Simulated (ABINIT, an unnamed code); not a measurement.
# Excitons of KMgF3 (Pm-3m): kernels and approximations, part 2 of 2

Aim: the absorption spectrum of KMgF3 (Pm-3m) with electron-hole interaction, and what each part of the kernel does.

ABINIT 10.8.3.22 (patched build) and the unnamed code; PBE and many-body steps on it, plane waves. Known limits of the many-body steps: not at the basis limit; coarse k mesh; bindings not settled in the k mesh.

So far. Step 9 (Dielectric constant by perturbation theory): The field response gives a mean ε∞ of 2.09, which the model screening below takes as its input. Step 11 (Empty states on the mesh, 4×4×4 mesh, 37 bands): On this mesh the gap is 7.538 eV.

**12. Denser, shifted k mesh (4×4×4)**

This step: Bethe-Salpeter equation on PBE with a scissors shift, plane waves, norm-conserving pseudopotentials.

The input, run.abi:

```
acell 3*1.0 Angstrom
rprim 
  3.985900000000 0.000000000000 0.000000000000
  0.000000000000 3.985900000000 0.000000000000
  0.000000000000 0.000000000000 3.985900000000
ntypat 3
znucl 19 12 9
natom 5
typat 1 2 3 3 3
xred 
  0.500000000000 0.500000000000 0.500000000000
  0.000000000000 0.000000000000 0.000000000000
  0.500000000000 0.000000000000 0.000000000000
  0.000000000000 0.500000000000 0.000000000000
  0.000000000000 0.000000000000 0.500000000000
pp_dirpath "pseudos"
pseudos "K.upf, Mg.upf, F.upf"
ecut 38
ngkpt 4 4 4
nshiftk 1
shiftk 0.11 0.21 0.31
kptopt 3
chksymbreak 0
istwfk *1
occopt 1
irdwfk 1
optdriver 99
bs_calctype 1
mbpt_sciss 3.959 eV
bs_loband 12
nband 26
bs_exchange_term 1
bs_coulomb_term 21
bs_coupling 0
bs_algorithm 2
bs_freq_mesh 0 18 0.1 eV
zcut 0.15 eV
ecuteps 3
ecutwfn 19
inclvkb 2
mdf_epsinf 2.09
irdden 1
bs_haydock_niter 300
bs_haydock_tol -0.02 0
indata_prefix "in"
outdata_prefix "out"
tmpdata_prefix "tmp"
```

On the command line:

```sh
abinit run.abi > log
```

The job ended after 12 min (1 MPI rank of Arm Neoverse V2, shared host; peak memory 0.62 GiB).

Numbers from this step:

```yaml
direct_gap_of_the_transition_levels: 11.82 eV
transitions_in_the_window: 3456
coulomb_term_of_one_mesh_cell: 1.225 eV
```

The ε₂ has structure finer than the step of the table below, so its rows give means over 0.5 eV, whole bins alone (the curve runs from 0 to 18 eV). Peaks (eV: height): BSE 10.10: 5.66, 12.80: 1.51; no electron-hole interaction 15.50: 2.38; Kohn-Sham, no shift 11.60: 2.39.

Mean over the three Cartesian directions of q; broadening 0.15 eV; transition window only. Limits: finite bands, cutoff and mesh; coarse k mesh; exciton not shown settled in the k mesh. ε₂ against photon energy; means over each step:

```
photon energy (eV)      BSE  no electron-hole interaction  Kohn-Sham, no shift
               0.5   5.0e-4                        2.2e-4               5.6e-4
               1.0    0.001                        4.2e-4              0.00112
               1.5  0.00151                        6.8e-4              0.00173
               2.0  0.00210                        9.0e-4              0.00238
               2.5  0.00271                       0.00115              0.00311
               3.0  0.00343                       0.00143              0.00393
               3.5  0.00424                       0.00170              0.00490
               4.0  0.00521                       0.00203              0.00609
               4.5  0.00636                       0.00236              0.00756
               5.0  0.00782                       0.00278              0.00947
               5.5  0.00964                       0.00320               0.0121
               6.0   0.0121                       0.00374               0.0159
               6.5   0.0155                       0.00437               0.0222
               7.0   0.0203                        0.0051               0.0356
               7.5   0.0278                       0.00600                0.101
               8.0   0.0406                       0.00711                0.292
               8.5   0.0658                       0.00854                0.429
               9.0    0.129                        0.0104                0.599
               9.5    0.409                        0.0131                0.770
              10.0     3.24                        0.0170                0.814
              10.5     1.52                        0.0236                 1.19
              11.0     1.15                        0.0380                 1.97
              11.5     1.06                         0.118                 2.32
              12.0    0.956                         0.300                 1.62
              12.5     1.35                         0.443                 1.21
              13.0     1.06                         0.618                 1.34
              13.5    0.551                         0.772                 1.04
              14.0    0.622                         0.829                0.667
              14.5    0.642                          1.25                0.664
              15.0    0.867                          2.02                0.502
              15.5    0.638                          2.31                0.306
              16.0    0.612                          1.56               0.0959
              16.5    0.461                          1.21               0.0391
              17.0    0.273                          1.34               0.0254
              17.5    0.166                          1.00               0.0179
```

**13. Empty states on the mesh, 4×4×4 mesh, 37 bands**

This step: DFT, PBE, plane waves, norm-conserving pseudopotentials.

run.abi: that of step 12 with these lines changed.

```diff
@@ -23,23 +23,10 @@
 chksymbreak 0
+iscf -2
+irdden 1
 istwfk *1
-occopt 1
-irdwfk 1
-optdriver 99
-bs_calctype 1
-mbpt_sciss 3.959 eV
-bs_loband 12
-nband 26
-bs_exchange_term 1
-bs_coulomb_term 21
-bs_coupling 0
-bs_algorithm 2
-bs_freq_mesh 0 18 0.1 eV
-zcut 0.15 eV
-ecuteps 3
-ecutwfn 19
-inclvkb 2
-mdf_epsinf 2.09
-irdden 1
-bs_haydock_niter 300
-bs_haydock_tol -0.02 0
+nband 37
+nbdbuf 4
+tolwfr 1e-09
+nstep 60
+prtvol 0
 indata_prefix "in"
```

On the command line:

```sh
abinit run.abi > log
```

Numbers from this step:

```
gap                                                           : 7.538 eV
k of the valence top                                          : -0.4725, -0.4475, -0.4225
k of the conduction bottom                                    : 0.0275, 0.0525, 0.0775
least direct gap                                              : 7.858 eV
k points computed                                             : 64
lowest point of the top converged band, above the valence top : 17.45 eV
```

On this mesh the gap is 7.538 eV.

**14. Denser, shifted k mesh (4×4×4)**

This step: Bethe-Salpeter equation on PBE with a scissors shift, plane waves, norm-conserving pseudopotentials.

run.abi: that of step 13 with these lines changed.

```diff
@@ -23,10 +23,23 @@
 chksymbreak 0
-iscf -2
+istwfk *1
+occopt 1
+irdwfk 1
+optdriver 99
+bs_calctype 1
+mbpt_sciss 3.959 eV
+bs_loband 12
+nband 26
+bs_exchange_term 1
+bs_coulomb_term 21
+bs_coupling 0
+bs_algorithm 2
+bs_freq_mesh 0 18 0.1 eV
+zcut 0.15 eV
+ecuteps 3
+ecutwfn 19
+inclvkb 2
+mdf_epsinf 2.09
 irdden 1
-istwfk *1
-nband 37
-nbdbuf 4
-tolwfr 1e-09
-nstep 60
-prtvol 0
+bs_haydock_niter 300
+bs_haydock_tol -0.02 0
 indata_prefix "in"
```

On the command line:

```sh
abinit run.abi > log
```

Elapsed: 12 min, on 1 MPI rank; peak memory 0.62 GiB.

Numbers from this step:

```
direct gap of the transition levels : 11.82 eV
transitions in the window           : 3456
Coulomb term of one mesh cell       : 1.225 eV
```

**15. Screening cutoff above the file's**

run.abi: that of step 14 with these lines changed.

```diff
@@ -18,6 +18,6 @@
 ecut 38
-ngkpt 4 4 4
+ngkpt 2 2 2
 nshiftk 1
-shiftk 0.11 0.21 0.31
-kptopt 3
+shiftk 0 0 0
+kptopt 1
 chksymbreak 0
@@ -29,17 +29,14 @@
 mbpt_sciss 3.959 eV
-bs_loband 12
-nband 26
+bs_loband 13
+nband 22
 bs_exchange_term 1
-bs_coulomb_term 21
+bs_coulomb_term 11
 bs_coupling 0
-bs_algorithm 2
-bs_freq_mesh 0 18 0.1 eV
+bs_algorithm 1
+bs_freq_mesh 0 15 0.1 eV
 zcut 0.15 eV
-ecuteps 3
+ecuteps 10.8
 ecutwfn 19
 inclvkb 2
-mdf_epsinf 2.09
-irdden 1
-bs_haydock_niter 300
-bs_haydock_tol -0.02 0
+irdscr 1
 indata_prefix "in"
```

On the command line:

```sh
abinit run.abi > log
```

Elapsed: 4.8 s, on 1 MPI rank; peak memory 0.09 GiB.

The run ended normally, though the input holds a fault or crude settings.

The fault put into this input: screening cutoff above the file's.

**16. The runs together**

Times are wall times on 1 MPI rank of Arm Neoverse V2, shared host, good to a factor of about two.

```
                                   run   mesh  transitions  broadening (eV)  direct gap (eV)  lowest state (eV)  binding (eV)  mesh cell's term (eV)  tallest peak (eV)  height    time
                              excitons  2×2×2          432             0.15           11.639              9.123         2.515                  2.568              11.70    6.43    16 s
            triplet (no exchange term)  2×2×2          216             0.15           11.639              9.100         2.539                  2.568                  -       -   7.2 s
                   beyond Tamm-Dancoff  2×2×2          216             0.15           11.639              9.150         2.489                  2.568              11.80    5.72   9.9 s
RPA with local fields (no direct term)  2×2×2          432             0.15           11.639                  -             -                      -              15.00    4.02   6.6 s
                       model screening  2×2×2          432             0.15           11.639                  -             -                  2.449              11.80    6.29    16 s
        denser, shifted k mesh (4×4×4)  4×4×4         3456             0.15           11.817                  -             -                  1.225              10.10    5.66  12 min
        denser, shifted k mesh (4×4×4)  4×4×4         3456             0.15           11.817                  -             -                  1.225              10.10    5.66  12 min
```

**17. Summary of results**

| Property | Result |
| --- | --- |
| excitons | lowest state 9.123 eV (not settled in the k mesh) |
| triplet (no exchange term) | lowest state 9.100 eV (not settled in the k mesh) |
| beyond Tamm-Dancoff | lowest state 9.150 eV (not settled in the k mesh) |
| RPA with local fields (no direct term) | tallest peak 15.0 eV |
| model screening | tallest peak 11.8 eV |
| denser, shifted k mesh (4×4×4) | tallest peak 10.1 eV |
| denser, shifted k mesh (4×4×4) | tallest peak 10.1 eV |

On the 2×2×2 mesh the lowest exciton lies at 9.123 eV, 2.515 eV below the direct gap; one cell of the mesh carries a screened Coulomb term of 2.57 eV, so this binding is not shown settled. Triplet (no exchange term), against «excitons (2×2×2)»: the lowest state moves by −0.024 eV (keys changed: nband, bs_exchange_term and bs_freq_mesh). Triplets are dark. Beyond Tamm-Dancoff, against «excitons (2×2×2)»: the lowest state moves by +0.027 eV (keys changed: nband, bs_coupling and bs_freq_mesh). RPA with local fields (no direct term), against «excitons (2×2×2)»: the tallest peak goes from 11.70 eV to 15.00 eV (keys changed: bs_coulomb_term, bs_algorithm, bs_haydock_niter and bs_haydock_tol). Model screening, against «excitons (2×2×2)»: the tallest peak goes from 11.70 eV to 11.80 eV (keys changed: bs_coulomb_term, bs_algorithm, irdscr, mdf_epsinf, irdden, bs_haydock_niter and bs_haydock_tol). Denser, shifted k mesh (4×4×4), against «model screening (2×2×2)»: the tallest peak goes from 11.80 eV to 10.10 eV (keys changed: ngkpt, shiftk, kptopt and ecuteps). Denser, shifted k mesh (4×4×4), against «denser, shifted k mesh (4×4×4)»: the tallest peak stays. For «beyond Tamm-Dancoff» the program prints the energy to 0.01 eV alone, so further digits and smaller shifts mean nothing. A rigid shift treats all transitions alike. In the G0W0 table the openings from the upper filled bands to the empty bands at the same k run from +3.99 to +4.91 eV (median +4.83), where the shift is +3.96 eV, so peaks stand off by such differences. Lines within a few meV of each other can be one level split by numerical noise, or distinct levels. Screening is static and electronic alone, and only transitions inside the band window count. The 2×2×2 mesh is coarse for this cell, which bears on the long-range parts of exchange and screening.

[Paths, hosts, dates, memory and timing lines, banners, echoed tables and standing remarks are left out of the program output.]

[Logs are printed without paths, hosts, clocks, repeated set-up lines and the standing remarks that a program may print on its own settings, such as how far it seeks lower states.]

[Runs of the session that timed out or met a known fault of the program may be left out.]

[Hosts, paths, dates, database ids (printed as entryN), source tags and the programs' standing remarks are cut or masked in the printed files.]

[G0W0 gaps are taken among the corrected bands and points alone; a level outside them can change the order at an edge.]

[Where the unnamed code stands beside ABINIT at settings called matched, ABINIT's density can come from a denser mesh and the files from another edition; pairs whose starting gaps differed by over 0.03 eV were left out, so agreement reads better than it is.]
